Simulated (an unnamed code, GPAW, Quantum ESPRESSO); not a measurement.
# AgI: valence-band photoemission, part 8 of 8

Wanted: projected DOS of AgI, weighted into photoemission and X-ray emission spectra, at several levels of theory.

unnamed code, Quantum ESPRESSO 7.5 and GPAW 26.7.0; DFT, PBE, plane-wave PAW, default files, scalar-relativistic (the session's first sound run).

So far, pressure (GPa): step 2 (self-consistent run, DOS and bands, PBE) 1.83; step 3 (with spin–orbit coupling, PBE spin-orbit) 1.84; step 4 (another volume, PBE) 0.573; step 5 (Quantum ESPRESSO: self-consistent run) 1.37.

The database entry behind the starting cell is an old determination (1935), so it need not match the best structure at ambient conditions.

## (9) GPAW, plane waves

This step: DFT, PBE, PAW datasets of GPAW, plane waves, scalar-relativistic (GPAW 26.7.0).

GPAW, with its own PAW datasets and plane waves, is a further check on the main run's cell.

Contents of run.py:

```python
import json
import numpy as np
from ase import Atoms
from ase.parallel import paropen
from gpaw import GPAW, PW, FermiDirac, Mixer, MixerDif, setup_paths

atoms = Atoms(['I', 'I', 'Ag', 'Ag'],
              cell=[[4.59, 0.0, 0.0], [-2.295, 3.975057, 0.0], [0.0, 0.0, 7.52]],
              scaled_positions=[[0.333333, 0.666667, 0.5], [0.666667, 0.333333, 0.0], [0.333333, 0.666667, 0.13], [0.666667, 0.333333, 0.63]],
              pbc=(True, True, True))
params = dict(mode=PW(420),
              xc='PBE',
              kpts={'size': (6, 6, 4), 'gamma': True},
              occupations=FermiDirac(0.02),
              nbands=-12,
              maxiter=200,
              txt='gs.txt')
atoms.calc = calc = GPAW(**params)
atoms.get_potential_energy()
ef = calc.get_fermi_level()
nk, ns = len(calc.get_ibz_k_points()), calc.get_number_of_spins()
out = dict(free=atoms.get_potential_energy(force_consistent=True), ef=ef, nel=calc.get_number_of_electrons(), cell=atoms.cell[:], frac=atoms.get_scaled_positions(wrap=False),
           eig=[[calc.get_eigenvalues(k, s) for k in range(nk)] for s in range(ns)], forces=atoms.get_forces(apply_constraint=False))
dense = calc.fixed_density(kpts={'size': (12, 12, 6), 'gamma': True}, txt='dos.txt')
out['eig_dense'] = [[dense.get_eigenvalues(k, s) for k in range(len(dense.get_ibz_k_points()))] for s in range(ns)]
dos = dense.dos(shift_fermi_level=False)
e = ef + np.arange(-28, 12, 0.05)
out['e'], out['dos'] = e - ef, dos.raw_dos(e, width=0.1)
kpts = [[0.0, 0.0, 0.0], [0.05, 0.0, 0.0], [0.1, 0.0, 0.0], [0.15, 0.0, 0.0], ..., [0.333333, 0.333333, 0.0]]  # list cut here
bands = calc.fixed_density(kpts=kpts, symmetry='off', txt='bands.txt', convergence={'bands': -3})
out['band_e'] = [[bands.get_eigenvalues(k, s) for k in range(len(kpts))] for s in range(ns)]
with paropen('out.json', 'w') as f:
    json.dump(out, f, default=lambda a: a.tolist())
```

Started as:

```console
OMP_NUM_THREADS=1 mpirun -n 4 gpaw python run.py > run.log
```

Numbers of over 12 decimals in the logs are rounded to 6 here.

Log:

```text
__  _  _
 | _ |_)|_||  |
 |__||  | ||/\| - 26.7.0

units:  Angstrom and eV
cores:  4
OpenMP: True

Versions:

Paths:

Git-hashes:

OMP_NUM_THREADS: 1

Environment variables:
  GPAW_CPUPY:          False
  GPAW_DEBUG:          False
  GPAW_MPI_BACKEND:    cgpaw
  GPAW_MPI_OPTIONS:    None
  GPAW_NO_C_EXTENSION: False
  GPAW_NO_GPU_MPI:     False
  GPAW_TRACE:          False
  GPAW_USE_GPUS:       False

Input parameters:
  mode=PW(ecut=420.0),
  kpts=MonkhorstPack(size=(6, 6, 4), gamma=True),
  maxiter=200,
  nbands=-12,
  occupations=Occupations(name='fermi-dirac', width=0.02, fixmagmom=False),
  xc=XC(name='PBE')

Diagonalizing LCAO Hamiltonian
Converting LCAO to pw mode

            Ag
        I

        Ag

            I

Atoms  # Å, Bohr magnetons
|   | symbol |         x |        y |        z |    initial magnetic moments |
|---|--------|-----------|----------|----------|-----------------------------|
| 0 |      I | -0.000002 | 2.650039 | 3.760000 | ( 0.0000,  0.0000,  0.0000) |
| 1 |      I |  2.295002 | 1.325018 | 0.000000 | ( 0.0000,  0.0000,  0.0000) |
| 2 |     Ag | -0.000002 | 2.650039 | 0.977600 | ( 0.0000,  0.0000,  0.0000) |
| 3 |     Ag |  2.295002 | 1.325018 | 4.737600 | ( 0.0000,  0.0000,  0.0000) |

Unit cell  # Å
| periodic |         x |        y |        z |  lengths |     angles |
|----------|-----------|----------|----------|----------|------------|
|      yes |  4.590000 | 0.000000 | 0.000000 | 4.590000 |  90.000000 |
|      yes | -2.295000 | 3.975057 | 0.000000 | 4.590000 |  90.000000 |
|      yes |  0.000000 | 0.000000 | 7.520000 | 7.520000 | 119.999998 |

Number of symmetries: 1
Symmetry operations  # r_c * U_cc + t_c -> r_c
|   | kind |            matrix            |
|---|------|------------------------------|
| 0 |  E   |  1, 0, 0,  0, 1, 0,  0, 0, 1 |

BZ-sampling:
  Number of BZ points: 144
  Number of IBZ points: 76

  Monkhorst-Pack size: [6, 6, 4]
  Monkhorst-Pack shift: [0.083333, 0.083333, 0.125]

K-points  # in reciprocal-cell coordinates
|     |                                coordinates |     weight |
|-----|--------------------------------------------|------------|
|   0 | (  0.00000000,   0.00000000,   0.00000000) | 0.00694444 |
|   1 | (  0.00000000,   0.00000000,   0.25000000) | 0.01388889 |
|   2 | (  0.00000000,   0.00000000,   0.50000000) | 0.00694444 |
|   3 | (  0.00000000,   0.16666667,  -0.25000000) | 0.01388889 |
|   4 | (  0.00000000,   0.16666667,   0.00000000) | 0.01388889 |
|   5 | (  0.00000000,   0.16666667,   0.25000000) | 0.01388889 |
|   6 | (  0.00000000,   0.16666667,   0.50000000) | 0.01388889 |
|   7 | (  0.00000000,   0.33333333,  -0.25000000) | 0.01388889 |
|   8 | (  0.00000000,   0.33333333,   0.00000000) | 0.01388889 |
|   9 | (  0.00000000,   0.33333333,   0.25000000) | 0.01388889 |
| ... |                                            |            |
|  75 | (  0.50000000,   0.50000000,   0.50000000) | 0.00694444 |

Plane wave coefficients: 2731
Cutoff: 420.0 eV

Spin-components: 1 (collinear spins)
Bands:           36
Projectors:      22
Spin-degeneracy: 2
Datatype:        complex128

  Storage: CPU
  Wave functions: 119_552_256 bytes (29_888_064 per core)
  Projectors: 79_701_504 bytes (19_925_376 per core)

Parallelization:
  kpt:    4
  domain: 1
  band:   1

Density:
  Valence electrons: 48.0
  Components: 1
  Grid points: [24 24 36]
  Charge: 0.0  # |e|

Potential:
  Grid points: [24 24 36]

species:
  I:
    name:    Iodine
    Z:       53.0
    valence: 7
    core:    46
    charge:  0.0  # [|e|]
    file:    I.PBE.gz
    compensation charges:
      type: gauss
      rc: 0.37  # [Å]
      lmax: 2
    cutoffs:
      filter: 2.06  # [Å]
      core: 2.90  # [Å]
    projectors
    | kind |    occ | energy [eV] | rcut [Å] |
    |------|--------|-------------|----------|
    |   5s |  2.000 |     -17.382 |    1.164 |
    |   5p |  5.000 |      -7.088 |    1.164 |
    |    s |        |       9.829 |    1.164 |
    |    p |        |      20.123 |    1.164 |
    |    d |        |       0.000 |    1.164 |

    Using partial waves for I as LCAO basis

  Ag:
    name:    Silver
    Z:       47.0
    valence: 17
    core:    30
    charge:  0.0  # [|e|]
    file:    Ag.PBE.gz
    compensation charges:
      type: gauss
      rc: 0.40  # [Å]
      lmax: 2
    cutoffs:
      filter: 2.35  # [Å]
      core: 2.19  # [Å]
    projectors
    | kind |    occ | energy [eV] | rcut [Å] |
    |------|--------|-------------|----------|
    |   5s |  1.000 |      -4.401 |    1.286 |
    |   4p |  6.000 |     -58.577 |    1.328 |
    |   5p |  0.000 |      -0.738 |    1.328 |
    |   4d | 10.000 |      -7.446 |    1.180 |
    |    s |        |      22.811 |    1.286 |
    |    d |        |      19.766 |    1.180 |

    Using partial waves for Ag as LCAO basis

Reference energy: -676277.244040  # eV

eigensolver:
  PPCG
  Converge bands: occupied
  niter=2

density mixing:
  MSR1-Mixer
  Pratt-step length: 0.05
  Maximum mixing coefficient: 0.75
  Old densities: 10
  SVD Regularization: 0.005
  Good broyden scale: 1.0
  Trust region scale: 1.0
  Backstep threshold: 4.0
  History deletion threshold: 6.0
  Fourier metric: weight=20.0, sigma=0.015

occupation numbers:
  Fermi-Dirac:
    width: 0.0200  # eV

poisson solver:
  ecut: 3360.0  # eV

xc functional:
  name: PBE with 2 nearest neighbor stencil

convergence criteria:
- Maximum [total energy] change in last 3 cyles: 0.0005 eV / valence electron
- Maximum integral of absolute [dens]ity change: 0.0001 electrons / valence electron
- Maximum integral of absolute [eigenst]ate change: 4e-08 eV^2 / valence electron
maximum number of iterations: 200

SCF iterations
|iter     |      energy | eigst |  dens |
|---------|-------------|-------|-------|
|iter:   1|   -9.765112 | -0.32 |       |
|iter:   2|   -9.779982 | -2.43 | -1.64 |
|iter:   3|   -9.848007 | -1.65 | -1.66 |
|iter:   4|   -9.667508 | -2.35 | -1.78 |
|iter:   5|   -9.666978 | -3.70 | -2.26 |
|iter:   6|   -9.667056c| -4.90 | -3.06 |
|iter:   7|   -9.667039c| -6.01 | -3.50 |
|iter:   8|   -9.667044c| -6.97 | -3.76 |
|iter:   9|   -9.667044c| -8.26c| -4.62c|

Converged in 9 steps
Energy contributions relative to reference atoms: (reference = -676277.244040)

Energy contributions:
  Kinetic:          19.091773
  Coulomb:         -18.971101
  Zero:              0.222898
  External:          0.000000
  Xc:              -10.010614
  Entropy:          -0.000000
  Spinorbit:         0.000000
  ----------------------------
  Free energy:      -9.667044
  Extrapolated:     -9.667044

dipole moment: (0.000033, 0.000027, -39.905843)  # |e|*Ang

Fermi level: 3.814
Eigenvalues  # (at kpt = [0.000, 0.000, 0.000])
| band index |      eig [eV] | occ [0-2] |
|------------|---------------|-----------|
|          0 |       -51.055 |     2.000 |
|        ... |               |           |
|         16 |         0.022 |     2.000 |
|         17 |         0.022 |     2.000 |
|         18 |         0.109 |     2.000 |
|         19 |         2.266 |     2.000 |
|         20 |         2.266 |     2.000 |
|         21 |         2.981 |     2.000 |
|         22 |         3.016 |     2.000 |
|         23 |         3.016 |     2.000 |
|         24 |         4.388 |     0.000 |
|         25 |         5.707 |     0.000 |
|         26 |         8.796 |     0.000 |
|         27 |         8.796 |     0.000 |
|         28 |         8.927 |     0.000 |
|         29 |         9.726 |     0.000 |
|         30 |         9.726 |     0.000 |
|         31 |        10.374 |     0.000 |
|        ... |               |           |
|         35 |        13.135 |     0.000 |

Gap: 1.373 eV
Transition (v -> c):
  (s=0, k=0, n=23, [0.00, 0.00, 0.00]) -> (s=0, k=0, n=24, [0.00, 0.00, 0.00])
No difference between direct/indirect transitions

Forces  # eV/Ang
|        x |        y |        z |
|----------|----------|----------|
|  0.00002 | -0.00000 |  0.08499 |  # I    0
| -0.00003 |  0.00003 |  0.08571 |  # I    1
| -0.00004 |  0.00003 | -0.08627 |  # Ag   2
| -0.00003 |  0.00000 | -0.08674 |  # Ag   3

  Forces:  0.080  #

Max RSS: 586.598  # MiB
```

Hardware: 4 MPI ranks of AMD EPYC 9B45 (Zen 5), shared host.

Numbers from this step:

| Item | Value |
| --- | --- |
| free energy | -9.667 eV |
| Fermi energy | 3.814 eV |
| gap on the path | 1.373 eV |
| least direct gap on the path | 1.373 eV |
| valence top on path | 0 eV |
| gap from the DOS mesh | 1.373 eV |

The electronic bands at the labelled points (eV, zero at the valence-band maximum; v1 is the highest filled band, c1 the lowest empty one):

```
    point     v4     v3     v2     v1    c1    c2    c3    c4
        Γ  -0.75  -0.04   0.00   0.00  1.37  2.69  5.78  5.78
  halfway  -1.31  -1.27  -0.43  -0.33  2.77  3.67  5.01  5.79
        M  -2.18  -1.79  -1.04  -0.67  3.34  3.62  4.81  5.89
  halfway  -2.32  -1.83  -1.20  -0.95  3.85  4.22  4.62  5.98
        K  -2.55  -1.52  -1.52  -1.26  4.34  4.51  4.51  6.80
  halfway  -1.67  -1.43  -0.53  -0.53  3.11  4.07  5.07  5.33
        Γ  -0.75  -0.04   0.00   0.00  1.37  2.69  5.78  5.78
  halfway  -0.65  -0.65  -0.12  -0.12  2.04  2.73  5.58  5.85
        A  -0.39  -0.39  -0.39  -0.39  2.68  2.68  5.67  5.67
  halfway  -1.16  -1.16  -0.81  -0.81  3.51  3.51  4.97  4.97
        L  -1.24  -1.24  -1.23  -1.23  3.25  3.25  4.92  4.92
  halfway  -1.61  -1.61  -1.15  -1.15  3.65  3.65  5.24  5.24
        H  -1.90  -1.90  -1.13  -1.13  3.93  3.93  5.66  5.66
  halfway  -1.21  -1.21  -1.02  -1.02  3.77  3.77  4.99  4.99
        A  -0.39  -0.39  -0.39  -0.39  2.68  2.68  5.67  5.67
jump to L  -1.24  -1.24  -1.23  -1.23  3.25  3.25  4.92  4.92
  halfway  -1.83  -1.62  -0.99  -0.84  3.09  3.61  5.12  5.17
        M  -2.18  -1.79  -1.04  -0.67  3.34  3.62  4.81  5.89
jump to H  -1.90  -1.90  -1.13  -1.13  3.93  3.93  5.66  5.66
  halfway  -2.34  -1.45  -1.33  -1.33  4.24  4.24  4.72  6.18
        K  -2.55  -1.52  -1.52  -1.26  4.34  4.51  4.51  6.80
```

The DOS has structure finer than the step of the table below, so its rows give means over 0.5 eV, whole bins alone (the curve runs from -14 to 8 eV). Peaks (eV: height): -12.50: 14.5, -4.00: 22.9, -3.00: 32.5, 5.00: 6.65, 6.20: 5.45.

DOS against E, zero at the valence-band maximum; means over each step:

```
E (eV)  DOS (states/eV/cell)
 -13.5                     0
 -13.0                 0.300
 -12.5                  7.58
 -12.0                 0.122
 -11.5                     0
 -11.0                     0
 -10.5                     0
 -10.0                     0
  -9.5                     0
  -9.0                     0
  -8.5                     0
  -8.0                     0
  -7.5                     0
  -7.0                     0
  -6.5                     0
  -6.0                     0
  -5.5                     0
  -5.0                     0
  -4.5                  4.54
  -4.0                  17.7
  -3.5                  2.03
  -3.0                  16.8
  -2.5                  4.78
  -2.0                  3.67
  -1.5                  4.78
  -1.0                  6.17
  -0.5                  3.04
   0.0                 0.516
   0.5                5.0e-5
   1.0                5.0e-4
   1.5                0.0308
   2.0                 0.125
   2.5                 0.341
   3.0                  1.50
   3.5                  3.04
   4.0                  2.43
   4.5                 0.845
   5.0                  4.27
   5.5                  2.65
   6.0                  3.66
   6.5                  3.45
   7.0                  3.64
   7.5                  3.62
```

## (10) Cross-check between programs

Same cell, functional and SCF mesh; potentials, basis and cutoffs are each program's own. Levels count from each run's own zero.

```
            quantity  unnamed   QE  GPAW
gap on the path (eV)    1.38  1.38  1.37
```

## (11) Other settings

This step: DFT, PBE, plane-wave PAW, default files, scalar-relativistic; changed: accuracy = "high", kpoints.mp_grid.grid = [5, 5, 3] (unnamed code).

Other settings are tried.

Contents of input.yaml:

```yaml
crystal:
  lattice:
    - [4.59, 0.0, 0.0]
    - [-2.295, 3.9750566034, 0.0]
    - [0.0, 0.0, 7.52]
  atoms:
    - { symbol: I, position: [0.3333333333, 0.6666666667, 0.5] }
    - { symbol: I, position: [0.6666666667, 0.3333333333, 0.0] }
    - { symbol: Ag, position: [0.3333333333, 0.6666666667, 0.13] }
    - { symbol: Ag, position: [0.6666666667, 0.3333333333, 0.63] }
kpoints:
  mp_grid: { grid: [5, 5, 3] }
scf:
  occupations: { method: fermi_dirac, width: 0.02 }
  n_extra_bands: 12
hamiltonian:
  xc: pbe
  pseudopotentials: { kind: paw }
output:
  forces: true
  stress: true
  dos:
    projected: true
    de: 0.05
    e_range: [-28, 12]
    nscf_kmesh: { grid: [12, 12, 6] }
accuracy: high
```

Started as:

```console
dft run input.yaml --threads 4 --pin off --max-ram 8192MiB --backend cpu --events-out ev --progress --plain --runs-dir out
```

Log:

```text
[...]
Crystal: 4 atoms, lattice volume = 137.206 Å³
Basis set: ecut = 420 eV, 2731 PW (Γ), exchange–correlation on 72×72×120 points (8 copies of the dense FFT grid, shifted against one another)
Bands: 48, of which v1, the nominal top of the filled ones, is band 36 counted from 1 (35 counted from 0)
Symmetry: 12 space group operations
[...]
k-points: 10 of 75 (time reversal used)
[...]
SCF iter   1: F=—  HF=-30207.958447 eV  |F-HF|=—  |Δ(HF+E_count)|=         —  Δρ=9.16e-4  dr2=1.89e-3  ethr=1.77e-3  ⟨swp⟩=8.5  Hψ=2314  notcnv=0  defer=7
[...]
SCF iter  10: F=-30207.959298 eV  HF=-30207.959298 eV  |F-HF|=0.00e0  |Δ(HF+E_count)|=  2.47e-10  Δρ=6.86e-8  dr2=9.78e-12  ethr=1.00e-12  ⟨swp⟩=6.4  Hψ=1727  notcnv=0
SCF 1 converged in 10 iterations: F = -30207.959298 eV  dr2 = 9.78e-12
[...]
SCF converged after 10 iterations
Free energy (F): -30207.959298 eV
[...]
Internal energy: -30207.959298 eV  (E = F + TS)
E sigma→0 (E₀):  -30207.959298 eV
Fermi energy:    7.469765 eV
[...]
--- Forces (eV/Å), atoms counted from 1 ---
  atom   1  I      0.00000000    -0.00000000     0.08006266
  atom   2  I     -0.00000000     0.00000000     0.08006266
  atom   3  Ag     0.00000000    -0.00000000    -0.08006317
  atom   4  Ag     0.00000000     0.00000000    -0.08006317
  max |Σ_I F_I| component: 1.02e-6 eV/Å
--- Stress (GPa, compression-positive) ---
        1.644161      -0.000000      -0.000000
        0.000000       1.644161       0.000000
       -0.000000       0.000000       2.241132
  P = ⅓ Tr σ = 1.8432 GPa (18.432 kbar)
--- Band table (eV; the first three rows and the last of 10) ---
  k-point 0: bands = [... 32 lower, 6.0281, 6.7396, 6.7744, 6.7744, 8.1496, 9.4689, 12.5607, 12.5607, ... 8 higher]
  k-point 1: bands = [... 32 lower, 6.2061, 6.2061, 6.5783, 6.5783, 9.1039, 9.5297, 12.2686, 12.6929, ... 8 higher]
  k-point 2: bands = [... 32 lower, 5.6598, 5.7654, 6.4839, 6.5509, 9.2430, 10.3070, 11.8614, 12.7265, ... 8 higher]
  k-point 9: bands = [... 32 lower, 4.7569, 5.3635, 5.3729, 5.7213, 10.4380, 10.8880, 12.0423, 12.1058, ... 8 higher]
```

Run time: 3.7 s. Hardware: 4 threads; peak memory 0.69 GiB.

Residual by cycle:

cycle, log10 residual and a bar from the least value:
```
        1       -2.7 ##############################
        2       -3.1 #############################
        3       -3.9 ##########################
        4       -5.0 ######################
        5       -5.7 ###################
        6       -7.0 ##############
        7       -7.7 ############
        8       -9.0 #######
        9      -10.0 ####
       10      -11.0
```

The setting was moved on purpose (accuracy = "high" and kpoints.mp_grid.grid = [5, 5, 3]), yet the run converged, and its energy lies within 1 meV an atom of the base run's, at the same geometry.

Side by side:

```
                    quantity   this run  sound run  difference
            free energy (eV)  -30207.96  -30207.96     0.00362
energy at zero smearing (eV)  -30207.96  -30207.96     0.00362
           Fermi energy (eV)     7.4698     7.4689      8.5e-4
              pressure (GPa)     1.8432     1.8277      0.0154
      gap on the k-mesh (eV)     1.3752     1.3756     -4.5e-4
```

## (12) What came out

```
least gap on the mesh and the path                           : 1.38 eV
strongest listed peak within 13 eV of the zero, at 1486.7 eV : 3.0 eV binding, mostly Ag 4d
strongest listed peak within 13 eV of the zero, at 21.2 eV   : 4.0 eV binding, mostly Ag 4d
Ag 4d centre of the filled part                              : -3.03 eV (9.9 states an atom)
PBE (8.3 s on 4 threads)                                     : gap 1.38 eV, highest Al Kα peak within 13 eV at 3.0 eV (Ag 4d)
spin–orbit (54 s on 4 threads)                               : gap 1.15 eV, highest Al Kα peak within 13 eV at 3.2 eV (Ag 4d)
volume × 1.04 (7.7 s on 4 threads)                           : gap 1.37 eV, highest Al Kα peak within 13 eV at 2.9 eV (Ag 4d)
qe                                                           : gap 1.38 eV, highest Al Kα peak within 13 eV at 3.0 eV (Ag 4d)
```

What this shows: AgI is an insulator or semiconductor at the base level (gap 1.38 eV), and its valence spectrum changes with photon energy as the shells' cross sections do. At 21.2 eV the valence spectrum has its highest listed peaks within 10.8 eV at 1.1 eV (I 5p), 3.0 eV (Ag 4d) and 4.0 eV (Ag 4d). At 1486.7 eV the valence spectrum has its highest listed peaks within 13 eV at 1.1 eV (Ag 4d), 3.0 eV (Ag 4d) and 4.0 eV (Ag 4d). The shell named is the one with most of the intensity, cross sections included, not always the one with most states there. In the main run, from 1486.7 eV towards hard X-rays the I 5s share grows by 25 points, as its cross section falls more slowly with photon energy than those of the shells it gains on. With spin-orbit coupling on, the gap on the path moves from 1.38 to 1.15 eV. With volume scaled by 1.04, the gap on the path stays within 0.02 eV. The plane-wave programs agree on the gap on the path to 0.01 eV. At 21.2 eV the area is led by Ag 4d (61 %), at 9251.7 eV by I 5p (38 %), since cross sections fall faster with photon energy for shells of higher angular momentum. These are Kohn–Sham levels; self-energy shifts and satellites are missing. Semilocal functionals underbind filled localised shells, so the Ag 4d peak should lie deeper in a measurement, and spin–orbit coupling splits d and f lines of heavy atoms. Each run has its own recipe for the spectra (widths, photon energies, in some runs the light), so peak heights and places can differ between runs for that reason too. Semilocal Kohn–Sham gaps are too small as a rule.

[Logs are printed without paths, hosts, clocks, repeated set-up lines and the standing remarks that a program may print on its own settings, such as how far it seeks lower states.]

[Hosts, paths, dates, database ids (printed as entryN), source tags and the programs' standing remarks are cut or masked in the printed files.]

[Maps of the electrostatic potential energy from the unnamed code leave out the sawtooth potential of an applied field or a dipole correction, so their vacuum need not be flat; work functions include it.]

[Peak lists hold at most the 14 tallest peaks of each spectrum; further lines can be left out.]
